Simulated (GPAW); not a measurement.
## A GW run on Ga2O3 (R-3c) in GPAW, with inputs changed

What do changed inputs do to GW on Ga2O3 (R-3c)?

Main program and level: GPAW 26.7.0; PBE and many-body steps on it, plane waves.

## Step 1: The structure

The structure is trigonal, space group R-3c (No. 167). Conventional cell: a = 4.997 Å, b = 4.997 Å, c = 13.451 Å, α = 90.00°, β = 90.00°, γ = 120.00°. Ga has 6 O at 1.93 to 2.08 Å nearest. Nearest to O lie 4 Ga at 1.93 to 2.08 Å. Farther neighbours and most contacts between anions are not listed.

Coordinates:

```
Ga O
1.0
     2.49870    1.44262    4.48355
    -2.49870    1.44262    4.48355
     0.00000   -2.88525    4.48355
Ga O
4 6
Direct
  0.85559 0.85559 0.85559
  0.64441 0.64441 0.64441
  0.14441 0.14441 0.14441
  0.35559 0.35559 0.35559
  0.75000 0.44683 0.05317
  0.44683 0.05317 0.75000
  0.05317 0.75000 0.44683
  0.25000 0.55317 0.94683
  0.94683 0.25000 0.55317
  0.55317 0.94683 0.25000
```

The cell and positions are those that the Materials Project relaxed with its own functionals (PBE, PBE+U or r2SCAN), kept fixed. This is not the form that Ga2O3 usually takes at ambient conditions.

## Step 2: Base

This step: GPAW 26.7.0; G0W0 on PBE, plane waves, PAW.

Now the one-shot GW correction: screening in the RPA, then the self-energy of the levels asked for.

Contents of run.py:

```python
import json
import numpy as np
from gpaw.mpi import world
from gpaw.response.g0w0 import G0W0

gw = G0W0('full.gpw',
    filename='gw',
    kpts=[0, 2],
    bands=(22, 26),
    ecut=80,
    nbands=157,
    integrate_gamma='WS',
    ppa=True)
gw.calculate()
res = {mode: {k: v for k, v in r.items() if k != 'sigma_eskwn'}
       for mode, r in gw.all_results.items()}

if world.rank == 0:
    with open('result.json', 'w') as f:
        json.dump(res, f, default=lambda x: x.tolist())
```

Launch:

```bash
$ mpirun -n 4 gpaw python run.py
```

Numbers of over 12 decimals in the logs are rounded to 6 here.

The program printed:

```text
Using integrator: PointIntegrator
FrequencyGridDescriptor(from 0.000+0.000j to 0.000+27.211j eV, 2 points)
Nonperiodic BCs:  [False False False]
Using integrator: PointIntegrator
FrequencyGridDescriptor(from 0.000+0.000j to 0.000+27.211j eV, 2 points)
Nonperiodic BCs:  [False False False]
  ___  _ _ _
 |   || | | |
 | | || | | |
 |__ ||_____|
 |___|

BZ k-points: Symmetries present (total): 6

  [... matrices ...]
64 k-points: 4 x 4 x 4 Monkhorst-Pack grid + [1/8,1/8,1/8]
14 k-points in the irreducible part of the Brillouin zone
       k-points in crystal coordinates                weights
   0:     0.00000000    0.00000000    0.00000000          1/64
   1:     0.25000000    0.00000000   -0.25000000          6/64
   2:     0.25000000    0.00000000    0.00000000          6/64
   3:     0.25000000    0.25000000   -0.25000000          6/64
   4:     0.25000000    0.25000000    0.00000000          6/64
   5:     0.25000000    0.25000000    0.25000000          2/64
   6:     0.50000000    0.00000000    0.00000000          3/64
   7:     0.50000000    0.00000000    0.25000000          6/64
   8:     0.50000000    0.25000000   -0.25000000          6/64
   9:     0.50000000    0.25000000    0.00000000          6/64
          ...
  13:     0.50000000    0.50000000    0.50000000          1/64

Distributing spins, k-points and bands (1 x 2 x 4) over 4 processes
Number of blocks: 1

Quasi particle states:
k-points (IBZ indices): [0, 2]
Band range: (22, 26)
  [... matrices ...]
Computational parameters:
Plane wave cut-off: 80 eV
Number of bands: 157
Coulomb cutoff: None
Broadening: 0.1 eV

fxc modes: GW
Kernel: RPA
Using Godby-Needs plasmon-pole approximation:
  Fitting energy: i*E0, E0 = 1.000 Hartree
Summing all q:

Calculating screened Coulomb potential
No Coulomb truncation
FrequencyGridDescriptor(from 0.000+0.000j to 0.000+27.211j eV, 2 points)
Removing empty qpoint cache files...

Calculating chi0 body with:
    Ground state adapter containing:
    Number of spins: 1
    Number of kpoints: 64
    Number of irreducible kpoints: 14
    Number of completely occupied states: 24
    Number of partially occupied states: 24
    Occupied states memory: 12.0 M / cpu

    Linear response parametrization:
    q_c: [0.0, 0.0, 0.0]
    Number of frequency points: 2
    Planewave cutoff: 80.0
    Number of bands: 157
    Number of planewaves: 169
    Broadening (eta): 1e-06
    comm.size: 4
    kncomm.size: 4
    blockcomm.size: 1

    Memory estimate of potentially large arrays:
        chi0_wGG: 0.871613 M / cpu
Integrating chi0 body.

Symmetries of q_c:
    Direct symmetries (Uq -> q): 6
    Indirect symmetries (TUq -> q): 0
In total 6 allowed symmetries.

  [... matrices ...]
14 groups of equivalent kpoints. 78.125% reduction.

Integral kind: response function
Integrating chi0 head and wings.

Symmetries of q_c:
    Direct symmetries (Uq -> q): 6
    Indirect symmetries (TUq -> q): 0
In total 6 allowed symmetries.

  [... matrices ...]
14 groups of equivalent kpoints. 78.125% reduction.

Integral kind: response function wings

Calculating chi0 body with:
    Ground state adapter containing:
    Number of spins: 1
    Number of kpoints: 64
    Number of irreducible kpoints: 14
    Number of completely occupied states: 24
    Number of partially occupied states: 24
    Occupied states memory: 12.0 M / cpu

    Linear response parametrization:
[... the further q-points ...]

Results:
f:      Occupation numbers
eps:     KS-eigenvalues [eV]
vxc:     KS vxc [eV]
exx:     Exact exchange [eV]
sigma:   Self-energies [eV]
dsigma:  Self-energy derivatives
Z:       Renormalization factors
qp:      QP-energies [eV]

k-point 0 (0): (0.000, 0.000, 0.000)                GW
band       f     eps     vxc     exx   sigma  dsigma       Z      qp
                                                                   GW
  22   1.000   5.442 -21.251 -26.508   4.687  -0.269   0.788   4.992
  23   1.000   5.442 -21.251 -26.508   4.687  -0.269   0.788   4.992
  24   0.000   8.469 -17.975 -13.546  -2.810  -0.186   0.843   9.834
  25   0.000  12.337 -18.840 -13.105  -3.211  -0.207   0.829  14.429

k-point 1 (2): (0.250, 0.000, 0.000)                GW
band       f     eps     vxc     exx   sigma  dsigma       Z      qp
                                                                   GW
  22   1.000   5.486 -21.256 -26.616   4.732  -0.269   0.788   4.992
  23   1.000   5.623 -21.507 -26.861   4.735  -0.269   0.788   5.136
  24   0.000  10.056 -19.209 -14.668  -2.650  -0.204   0.831  11.626
  25   0.000  12.167 -18.493 -12.868  -3.220  -0.203   0.831  14.167
```

Wall time 12 min (4 MPI ranks of AMD EPYC 7571, shared host); peak memory 2.1 GiB; 46 min of CPU time.

Numbers from this step:

| Item | Value |
| --- | --- |
| G0W0 gap on the points computed | 4.698 eV |
| least direct G0W0 gap on the computed points | 4.842 eV |
| Z at the valence top | 0.7880 |
| Z at the conduction bottom | 0.8433 |
| starting gap on the mesh | 2.845 eV |
| k of the valence top | 0.25, 0, 0 |
| k of the conduction bottom | 0, 0, 0 |

The gap on the mesh goes from 2.85 eV to 4.70 eV, a correction of +1.85 eV.

## Step 3: Treatment of q = 0

Edit run.py of step 2 so:

```diff
@@ -11,3 +11,3 @@
     nbands=157,
-    integrate_gamma='WS',
+    integrate_gamma='sphere',
     ppa=True)
```

Launch:

```bash
$ mpirun -n 4 gpaw python run.py
```

The program printed:

```text
Using integrator: PointIntegrator
FrequencyGridDescriptor(from 0.000+0.000j to 0.000+27.211j eV, 2 points)
Nonperiodic BCs:  [False False False]
Using integrator: PointIntegrator
FrequencyGridDescriptor(from 0.000+0.000j to 0.000+27.211j eV, 2 points)
Nonperiodic BCs:  [False False False]
  ___  _ _ _
 |   || | | |
 | | || | | |
 |__ ||_____|
 |___|

BZ k-points: Symmetries present (total): 6

  [... matrices ...]
64 k-points: 4 x 4 x 4 Monkhorst-Pack grid + [1/8,1/8,1/8]
14 k-points in the irreducible part of the Brillouin zone
       k-points in crystal coordinates                weights
   0:     0.00000000    0.00000000    0.00000000          1/64
   1:     0.25000000    0.00000000   -0.25000000          6/64
   2:     0.25000000    0.00000000    0.00000000          6/64
[...]
9:     0.50000000    0.25000000    0.00000000          6/64
          ...
  13:     0.50000000    0.50000000    0.50000000          1/64

Distributing spins, k-points and bands (1 x 2 x 4) over 4 processes
Number of blocks: 1

Quasi particle states:
k-points (IBZ indices): [0, 2]
Band range: (22, 26)
  [... matrices ...]
Computational parameters:
Plane wave cut-off: 80 eV
Number of bands: 157
Coulomb cutoff: None
Broadening: 0.1 eV

fxc modes: GW
Kernel: RPA
Using Godby-Needs plasmon-pole approximation:
  Fitting energy: i*E0, E0 = 1.000 Hartree
Summing all q:

Calculating screened Coulomb potential
No Coulomb truncation
FrequencyGridDescriptor(from 0.000+0.000j to 0.000+27.211j eV, 2 points)
Removing empty qpoint cache files...

Calculating chi0 body with:
    Ground state adapter containing:
    Number of spins: 1
    Number of kpoints: 64
    Number of irreducible kpoints: 14
    Number of completely occupied states: 24
    Number of partially occupied states: 24
[...]
Number of frequency points: 2
    Planewave cutoff: 80.0
    Number of bands: 157
    Number of planewaves: 169
    Broadening (eta): 1e-06
    comm.size: 4
    kncomm.size: 4
    blockcomm.size: 1

    Memory estimate of potentially large arrays:
        chi0_wGG: 0.871613 M / cpu
Integrating chi0 body.

Symmetries of q_c:
    Direct symmetries (Uq -> q): 6
    Indirect symmetries (TUq -> q): 0
In total 6 allowed symmetries.

  [... matrices ...]
14 groups of equivalent kpoints. 78.125% reduction.

Integral kind: response function
Integrating chi0 head and wings.

Symmetries of q_c:
    Direct symmetries (Uq -> q): 6
    Indirect symmetries (TUq -> q): 0
In total 6 allowed symmetries.

  [... matrices ...]
14 groups of equivalent kpoints. 78.125% reduction.

Integral kind: response function wings

Calculating chi0 body with:
    Ground state adapter containing:
    Number of spins: 1
    Number of kpoints: 64
    Number of irreducible kpoints: 14
    Number of completely occupied states: 24
    Number of partially occupied states: 24
    Occupied states memory: 12.0 M / cpu

    Linear response parametrization:
[... the further q-points ...]

Results:
f:      Occupation numbers
eps:     KS-eigenvalues [eV]
vxc:     KS vxc [eV]
exx:     Exact exchange [eV]
sigma:   Self-energies [eV]
dsigma:  Self-energy derivatives
Z:       Renormalization factors
qp:      QP-energies [eV]

k-point 0 (0): (0.000, 0.000, 0.000)                GW
band       f     eps     vxc     exx   sigma  dsigma       Z      qp
                                                                   GW
  22   1.000   5.442 -21.251 -26.508   4.587  -0.264   0.791   4.912
  23   1.000   5.442 -21.251 -26.508   4.587  -0.264   0.791   4.912
  24   0.000   8.469 -17.975 -13.546  -2.748  -0.182   0.846   9.892
[...]
k-point 1 (2): (0.250, 0.000, 0.000)                GW
band       f     eps     vxc     exx   sigma  dsigma       Z      qp
                                                                   GW
[...]
24   0.000  10.056 -19.209 -14.668  -2.560  -0.199   0.834  11.707
  25   0.000  12.167 -18.493 -12.868  -3.114  -0.198   0.835  14.264
```

The job ended after 8.7 min (4 MPI ranks; peak memory 2.1 GiB; 35 min of CPU time).

Numbers from this step:

| Quantity | Value |
| --- | --- |
| G0W0 gap on the points computed | 4.840 eV |
| least direct G0W0 gap on the computed points | 4.980 eV |
| Z at the valence top | 0.7909 |
| Z at the conduction bottom | 0.8462 |
| starting gap on the mesh | 2.845 eV |
| k of the valence top | 0.25, 0, 0 |
| k of the conduction bottom | 0, 0, 0 |

Against G0W0 in GPAW (4×4×4 mesh, 157 bands, screening to 80 eV, Godby-Needs plasmon pole), the gap moves by +0.142 eV.

## Step 4: Correction for sheets without truncation

Edit run.py of step 3 so:

```diff
@@ -12,3 +12,4 @@
     integrate_gamma='sphere',
-    ppa=True)
+    ppa=True,
+    q0_correction=True)
 gw.calculate()
```

Launch:

```bash
$ mpirun -n 4 gpaw python run.py
```

The program printed:

```text
Using integrator: PointIntegrator
FrequencyGridDescriptor(from 0.000+0.000j to 0.000+27.211j eV, 2 points)
Nonperiodic BCs:  [False False False]
Using integrator: PointIntegrator
FrequencyGridDescriptor(from 0.000+0.000j to 0.000+27.211j eV, 2 points)
Nonperiodic BCs:  [False False False]

--- the script ended with ---
AssertionError
```

It took 16 s on 4 MPI ranks; peak memory 0.65 GiB.

The run stopped with an error after 16 s.

The fault put into this input: correction for sheets without truncation.

## Step 5: More bands than the file holds

Edit run.py of step 4 so:

```diff
@@ -10,6 +10,5 @@
     ecut=80,
-    nbands=157,
-    integrate_gamma='sphere',
-    ppa=True,
-    q0_correction=True)
+    nbands=501,
+    integrate_gamma='WS',
+    ppa=True)
 gw.calculate()
```

Launch:

```bash
$ mpirun -n 4 gpaw python run.py
```

The program printed:

```text
Using integrator: PointIntegrator
FrequencyGridDescriptor(from 0.000+0.000j to 0.000+27.211j eV, 2 points)
Nonperiodic BCs:  [False False False]
Using integrator: PointIntegrator
FrequencyGridDescriptor(from 0.000+0.000j to 0.000+27.211j eV, 2 points)
Nonperiodic BCs:  [False False False]
  ___  _ _ _
 |   || | | |
 | | || | | |
 |__ ||_____|
 |___|

BZ k-points: Symmetries present (total): 6

  [... matrices ...]
64 k-points: 4 x 4 x 4 Monkhorst-Pack grid + [1/8,1/8,1/8]
14 k-points in the irreducible part of the Brillouin zone
       k-points in crystal coordinates                weights
   0:     0.00000000    0.00000000    0.00000000          1/64
   1:     0.25000000    0.00000000   -0.25000000          6/64
   2:     0.25000000    0.00000000    0.00000000          6/64
[...]
9:     0.50000000    0.25000000    0.00000000          6/64
          ...
  13:     0.50000000    0.50000000    0.50000000          1/64

Distributing spins, k-points and bands (1 x 2 x 4) over 4 processes
Number of blocks: 1

Quasi particle states:
k-points (IBZ indices): [0, 2]
Band range: (22, 26)
  [... matrices ...]
Computational parameters:
Plane wave cut-off: 80 eV
Number of bands: 501
Coulomb cutoff: None
Broadening: 0.1 eV

fxc modes: GW
Kernel: RPA
Using Godby-Needs plasmon-pole approximation:
  Fitting energy: i*E0, E0 = 1.000 Hartree
Summing all q:

Calculating screened Coulomb potential
No Coulomb truncation
FrequencyGridDescriptor(from 0.000+0.000j to 0.000+27.211j eV, 2 points)
Removing empty qpoint cache files...

Calculating chi0 body with:
    Ground state adapter containing:
    Number of spins: 1
    Number of kpoints: 64
    Number of irreducible kpoints: 14
    Number of completely occupied states: 24
    Number of partially occupied states: 24
    Occupied states memory: 12.0 M / cpu

    Linear response parametrization:
    q_c: [0.0, 0.0, 0.0]
    Number of frequency points: 2
    Planewave cutoff: 80.0
    Number of bands: 501
    Number of planewaves: 169
    Broadening (eta): 1e-06
    comm.size: 4
    kncomm.size: 4
    blockcomm.size: 1

    Memory estimate of potentially large arrays:
        chi0_wGG: 0.871613 M / cpu
Integrating chi0 body.

Symmetries of q_c:
    Direct symmetries (Uq -> q): 6
    Indirect symmetries (TUq -> q): 0
In total 6 allowed symmetries.

  [... matrices ...]
14 groups of equivalent kpoints. 78.125% reduction.

Integral kind: response function

--- the script ended with ---
AssertionError: Increase GS-nbands or decrease chi0-nbands!
```

It took 17 s on 4 MPI ranks; peak memory 1.1 GiB.

The run stopped with an error after 17 s.

The program's words: AssertionError: Increase GS-nbands or decrease chi0-nbands!

The fault put into this input: more bands than the file holds.

## Step 6: The runs together

Times are wall times on 4 MPI ranks of AMD EPYC 7571, shared host, good to a factor of about two.

```
               run   mesh  bands  screening cutoff (eV)  DFT gap (eV)  gap on the mesh (eV)  direct (eV)     time
              base  4×4×4    157                     80         2.845                 4.698        4.842   12 min
treatment of q = 0  4×4×4    157                     80         2.845                 4.840        4.980  8.7 min
```

## Step 7: What came out

| Item | Value |
| --- | --- |
| base | 4.698 eV |
| treatment of q = 0 | 4.840 eV |
| known limits | not at the basis limit; no spin-orbit coupling |

Treatment of q = 0: +0.142 eV against base (keys changed: integrate_gamma). Bands and cutoff are finite, so the gap is not at the basis limit. The miss can reach some tenths of an eV and take either sign; the mesh is an error of its own. These stock PAW sets were not made for GW; the filled d or f shell of Ga lies in the frozen core, which bears on start and correction. In the G0W0 runs levels were corrected at 2 k points alone, so a gap called «on the mesh» is the least over those, and an edge elsewhere would be missed. The many-body steps are scalar-relativistic: spin-orbit coupling is not in them.

[Paths, hosts, dates, memory and timing lines, banners, echoed tables and standing remarks are left out of the program output.]

[Logs are printed without paths, hosts, clocks, repeated set-up lines and the standing remarks that a program may print on its own settings, such as how far it seeks lower states.]

[Runs of the session that timed out or met a known fault of the program may be left out.]

[Hosts, paths, dates, database ids (printed as entryN), source tags and the programs' standing remarks are cut or masked in the printed files.]
